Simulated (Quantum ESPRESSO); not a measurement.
# YS (Fm-3m): potentials for phonons, part 2 of 2

Wanted: the same phonon run on YS (Fm-3m) at several levels.

Quantum ESPRESSO 7.5; DFT LDA, scalar-relativistic, plane waves, PseudoDojo norm-conserving pseudopotentials.

So far. Step 5 (Linear response at Γ): The acoustic modes at Γ come out as far as 1.3 cm⁻¹ from zero, where they should vanish, a small numerical error. The relaxed cell has a = 5.417 Å (conventional setting).

### Step 6. Zone-centre analysis

A rigid shift of the crystal must cost nothing, but grids and finite bases break this; the acoustic sum rule is imposed before the matrix is diagonalised again.

dynmat.in reads:

```
&INPUT
  fildyn = 'g.dyn'
  asr    = 'simple'
  fileig = 'dynmat.eig'
/
```

The run is started by

```
$ dynmat.x -in dynmat.in > dynmat.out
```

What it wrote:

```text
[banner, memory and clock lines left out]
Program DYNMAT v.7.5

     Reading Dynamical Matrix from file g.dyn
     ...Force constants read
     ...epsilon and Z* not read (not found on file)
     A direction for q was not specified:TO-LO splitting will be absent

     Polarizability (A^3 units)
     multiply by 1.000000 for Clausius-Mossotti correction
         0.000000    0.000000    0.000000
         0.000000    0.000000    0.000000
         0.000000    0.000000    0.000000

     IR activities are in (D/A)^2/amu units

# mode   [cm-1]    [THz]      IR
    1     -0.00   -0.0000    0.0000
    2     -0.00   -0.0000    0.0000
    3      0.00    0.0000    0.0000
    4    308.97    9.2628    0.0000
    5    308.97    9.2628    0.0000
    6    308.97    9.2628    0.0000
```

Wall time 0.49 s (1 thread of Arm Neoverse N1, shared host).

Unit eigenvectors of the mass-weighted matrix after the sum rule; no LO-TO term. The modes at Γ (shares of kinetic energy by element, %):

```tsv
mode	frequency (cm⁻¹)	symmetry	Y %	S %
1	0.0	acoustic	73	27
2	0.0	acoustic	73	27
3	0.0	acoustic	73	27
4	309.0	T1u	27	73
5	309.0	T1u	27	73
6	309.0	T1u	27	73
```

Displacements in mode 5 (309.0 cm⁻¹), the largest set to 1:
```
Y1   0.00  0.00 -0.36
S2   0.00  0.00  1.00
```

The rule moves no optical mode by more than 0.1 cm⁻¹.

### Step 7. Relaxation, LDA, GBRV ultrasoft

Each level has its own equilibrium cell, and frequencies belong to that cell.

The potential files change with the level, under the same file names as before.

This step: DFT LDA, scalar-relativistic, plane waves, GBRV ultrasoft pseudopotentials (Quantum ESPRESSO 7.5).

relax.in reads:

```
&CONTROL
  calculation   = 'vc-relax'
  prefix        = 'x'
  outdir        = './tmp'
  pseudo_dir    = './pseudo'
  tprnfor       = .true.
  tstress       = .true.
  forc_conv_thr = 2.0d-05
  etot_conv_thr = 1.0d-07
  nstep         = 40
/
&SYSTEM
  ibrav       = 0
  nat         = 2
  ntyp        = 2
  ecutwfc     = 48
  ecutrho     = 288.0
  occupations = 'smearing'
  smearing    = 'mv'
  degauss     = 0.02
/
&ELECTRONS
  conv_thr         = 1.0d-11
  mixing_beta      = 0.7
  electron_maxstep = 100
/
&IONS
/
&CELL
  press_conv_thr = 0.2
/
ATOMIC_SPECIES
 Y      88.9058  Y.upf
 S      32.0600  S.upf
CELL_PARAMETERS angstrom
     0.000000000    2.708549388    2.708549388
     2.708549388    0.000000000    2.708549388
     2.708549388    2.708549388    0.000000000
ATOMIC_POSITIONS crystal
 Y      0.500000000   0.500000000   0.500000000
 S      0.000000000   0.000000000   0.000000000
K_POINTS automatic
 12 12 12 0 0 0
```

The run is started by

```
$ OMP_NUM_THREADS=1 mpirun -n 4 pw.x -nk 4 -in relax.in > relax.out
```

What it wrote:

```text
[banners, grids, parts of the stress and lines that vanish by symmetry left out]
[banner, memory and clock lines left out]
Program PWSCF v.7.5

[...]
kinetic-energy cutoff     =      48.0000  Ry
     charge density cutoff     =     288.0000  Ry
     scf convergence threshold =      1.0E-11
[...]
energy convergence thresh.=      1.0E-07
     force convergence thresh. =      2.0E-05
     press convergence thresh. =      2.0E-01
     Exchange-correlation=  SLA  PZ   NOGX NOGC
                           (   1   1   0   0   0   0   0)
[...]
48 Sym. Ops., with inversion, found
[...]
number of k points=    72  Marzari-Vanderbilt smearing, width (Ry)=  0.0200
[...]
End of self-consistent calculation
[...]
the Fermi energy is    12.8222 ev
!    total energy              =    -117.23543173 Ry
[...]
convergence has been achieved in  13 iterations
[...]
atom    1 type  1   force =    -0.00000000    0.00000000    0.00000000
     atom    2 type  2   force =     0.00000000    0.00000000   -0.00000000
     Total force =     0.000000     Total SCF correction =     0.000000
[...]
total   stress  (Ry/bohr**3)                   (kbar)     P=       -0.56
[...]
number of bfgs steps    =   0
[...]
CELL_PARAMETERS (angstrom)
[...]
ATOMIC_POSITIONS (crystal)
Y                0.5000000000        0.5000000000        0.5000000000
S               -0.0000000000       -0.0000000000        0.0000000000
[...]
New effective cutoffs (rho, wfc):  287.50   48.01
[...]
End of self-consistent calculation
[...]
the Fermi energy is    12.8261 ev
!    total energy              =    -117.23543040 Ry
[...]
convergence has been achieved in   3 iterations
[...]
atom    1 type  1   force =     0.00000000    0.00000000    0.00000000
     atom    2 type  2   force =     0.00000000    0.00000000   -0.00000000
     Total force =     0.000000     Total SCF correction =     0.000000
[...]
total   stress  (Ry/bohr**3)                   (kbar)     P=       -0.25
[...]
number of bfgs steps    =   1
[...]
resetting bfgs history
[...]
CELL_PARAMETERS (angstrom)
[...]
ATOMIC_POSITIONS (crystal)
Y                0.5000000000        0.5000000000        0.5000000000
S               -0.0000000000       -0.0000000000        0.0000000000
[...]
New effective cutoffs (rho, wfc):  287.50   48.01
[...]
End of self-consistent calculation
[...]
the Fermi energy is    12.8261 ev
!    total energy              =    -117.23543040 Ry
[...]
convergence has been achieved in   1 iterations
[...]
atom    1 type  1   force =     0.00000000    0.00000000   -0.00000000
     atom    2 type  2   force =     0.00000000    0.00000000   -0.00000000
     Total force =     0.000000     Total SCF correction =     0.000000
[...]
total   stress  (Ry/bohr**3)                   (kbar)     P=       -0.24
[...]
number of bfgs steps    =   1
[...]
resetting bfgs history
     Message from routine bfgs:
[...]
CELL_PARAMETERS (angstrom)
[...]
ATOMIC_POSITIONS (crystal)
Y                0.5000000000        0.5000000000        0.5000000000
S               -0.0000000000       -0.0000000000        0.0000000000
[...]
New effective cutoffs (rho, wfc):  287.50   48.01
[...]
End of self-consistent calculation
[...]
the Fermi energy is    12.8261 ev
!    total energy              =    -117.23543040 Ry
[...]
convergence has been achieved in   1 iterations
[...]
atom    1 type  1   force =     0.00000000   -0.00000000   -0.00000000
     atom    2 type  2   force =     0.00000000    0.00000000   -0.00000000
     Total force =     0.000000     Total SCF correction =     0.000000
[...]
total   stress  (Ry/bohr**3)                   (kbar)     P=       -0.24
[...]
Message from routine bfgs:
[...]
bfgs failed after   4 scf cycles and   1 bfgs steps, convergence not achieved
[...]
End of BFGS Geometry Optimization
     Final enthalpy           =    -117.2354303971 Ry
     File ./tmp/x.bfgs deleted, as requested
[...]
CELL_PARAMETERS (angstrom)
[...]
ATOMIC_POSITIONS (crystal)
Y                0.5000000000        0.5000000000        0.5000000000
S               -0.0000000000       -0.0000000000        0.0000000000
[...]
XML data file, charge density, pseudopotentials, collected wavefunctions
```

Run time: 23 s. Hardware: 4 MPI ranks.

The run stopped without converging: the BFGS search stopped short of its thresholds.

Forces and stress had fallen to the noise beside the minimum, so the last cell was taken on.

Over 4 steps the volume went from 19.87 to 19.86 Å³ an atom and the energy fell by -0.00905 meV an atom.

### Step 8. Self-consistent run for the response, LDA, GBRV ultrasoft

scf.in reads:

```
&CONTROL
  calculation = 'scf'
  prefix      = 'x'
  outdir      = './tmp'
  pseudo_dir  = './pseudo'
  tprnfor     = .true.
  tstress     = .true.
/
&SYSTEM
  ibrav       = 0
  nat         = 2
  ntyp        = 2
  ecutwfc     = 40.0
  ecutrho     = 240.0
  occupations = 'smearing'
  smearing    = 'mv'
  degauss     = 0.02
/
&ELECTRONS
  conv_thr         = 1.0d-12
  mixing_beta      = 0.7
  electron_maxstep = 100
/
ATOMIC_SPECIES
 Y      88.9058  Y.upf
 S      32.0600  S.upf
CELL_PARAMETERS angstrom
     0.000000000    2.708292651    2.708292651
     2.708292651    0.000000000    2.708292651
     2.708292651    2.708292651    0.000000000
ATOMIC_POSITIONS crystal
 Y      0.500000000   0.500000000   0.500000000
 S      0.000000000   0.000000000   0.000000000
K_POINTS automatic
 12 12 12 0 0 0
```

The run is started by

```
$ OMP_NUM_THREADS=1 mpirun -n 4 pw.x -nk 4 -in scf.in > scf.out
```

What it wrote:

```text
[banners, grids, parts of the stress and lines that vanish by symmetry left out]
[banner, memory and clock lines left out]
Program PWSCF v.7.5

[...]
kinetic-energy cutoff     =      40.0000  Ry
     charge density cutoff     =     240.0000  Ry
     scf convergence threshold =      1.0E-12
[...]
Exchange-correlation=  SLA  PZ   NOGX NOGC
                           (   1   1   0   0   0   0   0)
[...]
48 Sym. Ops., with inversion, found
[...]
number of k points=    72  Marzari-Vanderbilt smearing, width (Ry)=  0.0200
[...]
End of self-consistent calculation
[...]
the Fermi energy is    12.8275 ev
!    total energy              =    -117.23515882 Ry
[...]
convergence has been achieved in  13 iterations
[...]
atom    1 type  1   force =    -0.00000000    0.00000000    0.00000000
     atom    2 type  2   force =     0.00000000   -0.00000000   -0.00000000
     Total force =     0.000000     Total SCF correction =     0.000000
[...]
total   stress  (Ry/bohr**3)                   (kbar)     P=       -0.89
[...]
XML data file, charge density, pseudopotentials, collected wavefunctions
```

The job ended after 15 s (4 MPI ranks).

Read from the output:

* volume per atom: 19.86 Å³
* pressure: -0.08900 GPa

### Step 9. Linear response at Γ, LDA, GBRV ultrasoft

It starts from a fresh copy of the ground state of step 8.

ph.in reads:

```
phonons
&INPUTPH
  prefix       = 'x'
  outdir       = './tmp'
  fildyn       = 'g.dyn'
  tr2_ph       = 1.0d-18
  alpha_mix(1) = 0.4
  nmix_ph      = 8
/
0.000000000000 0.000000000000 0.000000000000
```

The run is started by

```
$ OMP_NUM_THREADS=1 mpirun -n 4 ph.x -nk 4 -in ph.in > ph.out
```

What it wrote:

```text
[banners, grids, parts of the stress and lines that vanish by symmetry left out]
[banner, memory and clock lines left out]
Program PHONON v.7.5

[...]
Exchange-correlation= PZ
                           (   1   1   0   0   0   0   0)
[...]
kinetic-energy cut-off    =      40.0000  Ry
     charge density cut-off    =     240.0000  Ry
     convergence threshold     =      1.0E-18
[...]
Exchange-correlation= PZ
                           (   1   1   0   0   0   0   0)
[...]
q = (   0.0000000   0.0000000   0.0000000 )
     49 Sym.Ops. (with q -> -q+G )
     G cutoff =  318.4714  (  16865 G-vectors)     FFT grid: ( 36, 36, 36)
     G cutoff =  212.3143  (   9257 G-vectors)  smooth grid: ( 30, 30, 30)
     number of k points=    72  Marzari-Vanderbilt smearing, width (Ry)=  0.0200
[...]
Mode symmetry, O_h (m-3m)  point group:
[...]
Representation #   1 modes #   1   2   3
[...]
End of self-consistent calculation
     Convergence has been achieved
     Representation #   2 modes #   4   5   6
[...]
End of self-consistent calculation
     Convergence has been achieved
[...]
q = (    0.000000000   0.000000000   0.000000000 )
[...]
freq (    1) =      -0.186451 [THz] =      -6.219335 [cm-1]
     freq (    2) =      -0.186451 [THz] =      -6.219335 [cm-1]
     freq (    3) =      -0.186451 [THz] =      -6.219335 [cm-1]
     freq (    4) =       9.273675 [THz] =     309.336485 [cm-1]
     freq (    5) =       9.273675 [THz] =     309.336485 [cm-1]
     freq (    6) =       9.273675 [THz] =     309.336485 [cm-1]
[...]
Mode symmetry, O_h (m-3m)  point group:
     freq (   1-   3) =         -6.2  [cm-1]   --> T_1u G_15  G_4- I
     freq (   4-   6) =        309.3  [cm-1]   --> T_1u G_15  G_4- I
```

Wall time 2.7 min (4 MPI ranks).

This step gave:

```
largest acoustic frequency at the zone centre before the sum rule : -6.22 cm⁻¹
highest optical zone-centre mode (no LO-TO term)                  : 309.3 cm⁻¹
lowest optical zone-centre mode                                   : 309.3 cm⁻¹
```

The acoustic modes at Γ come out as far as 6.2 cm⁻¹ from zero, where they should vanish, a small numerical error.

### Step 10. Modes with the sum rule, LDA, GBRV ultrasoft

dynmat.in is that of step 6.

The run is started by

```
$ dynmat.x -in dynmat.in > dynmat.out
```

What it wrote:

```text
[banner, memory and clock lines left out]
Program DYNMAT v.7.5

     Reading Dynamical Matrix from file g.dyn
     ...Force constants read
     ...epsilon and Z* not read (not found on file)
     A direction for q was not specified:TO-LO splitting will be absent

     Polarizability (A^3 units)
     multiply by 1.000000 for Clausius-Mossotti correction
         0.000000    0.000000    0.000000
         0.000000    0.000000    0.000000
         0.000000    0.000000    0.000000

     IR activities are in (D/A)^2/amu units

# mode   [cm-1]    [THz]      IR
    1     -0.00   -0.0000    0.0000
    2     -0.00   -0.0000    0.0000
    3      0.00    0.0000    0.0000
    4    309.41    9.2759    0.0000
    5    309.41    9.2759    0.0000
    6    309.41    9.2759    0.0000
```

Elapsed: 0.48 s, on 1 thread.

Read from the output:

```
highest optical zone-centre mode (no LO-TO term) : 309.4 cm⁻¹
lowest optical zone-centre mode                  : 309.4 cm⁻¹
```

Unit eigenvectors of the mass-weighted matrix after the sum rule; no LO-TO term. Modes at Γ, with each element's share of the kinetic energy:

```tsv
mode	frequency (cm⁻¹)	symmetry	Y %	S %
1	0.0	acoustic	73	27
2	0.0	acoustic	73	27
3	0.0	acoustic	73	27
4	309.4	T1u	27	73
5	309.4	T1u	27	73
6	309.4	T1u	27	73
```

With LDA and GBRV ultrasoft the highest optical mode lies at 309 cm⁻¹, +0.1 % from the first level, in a cell of the same volume.

### Step 11. All levels side by side

Simple sum rule. Levels:

```tsv
functional	potentials	ecutwfc (Ry)	k mesh	volume (Å³/atom)	pressure (GPa)	gap (eV)	optical mode 1 (cm⁻¹)	optical mode 2 (cm⁻¹)	optical mode 3 (cm⁻¹)	mean ε∞	CPU time (s)
LDA	PseudoDojo norm-conserving	72	12x12x12	19.87	-0.01	0	309	309	309	–	1054
LDA	GBRV ultrasoft	40	12x12x12	19.86	-0.09	0	309.4	309.4	309.4	–	696
```

### Step 12. What came out

```
space group after relaxation                                                        : Fm-3m
volume per atom                                                                     : 19.9 Å³
highest optical zone-centre mode (no LO-TO term)                                    : 309.0 cm⁻¹
imaginary optical modes at the zone centre, first level (no q mesh in this session) : none
highest listed optical mode, LDA with PseudoDojo NC                                 : 309.0 cm⁻¹
highest listed optical mode, LDA with GBRV ultrasoft                                : 309.4 cm⁻¹
```

**Reading.** Counted from their means, the levels span 0.0 % in volume and 0.1 % in the highest listed mode, with one functional throughout. At the LDA level the optical modes of YS (Fm-3m) at the zone centre lie at 309 cm⁻¹. These are harmonic frequencies at zero temperature: anharmonic shifts and linewidths and thermal expansion are left out. In a metal the frequencies hang on the k mesh and the smearing, most of all near Kohn anomalies. The runs are without spin polarisation, although the cell has an odd electron count or an open d or f shell, so a magnetic state was not tested. The LDA runs differ in the fit of the correlation energy, Perdew-Zunger in some and Perdew-Wang in others.

[Host names and launcher messages were left out of these logs when they were recorded.]

[Logs are printed without paths, hosts, clocks, repeated set-up lines and the standing remarks that a program may print on its own settings, such as how far it seeks lower states.]

[Hosts, paths, dates, database ids (printed as entryN), source tags and the programs' standing remarks are cut or masked in the printed files.]
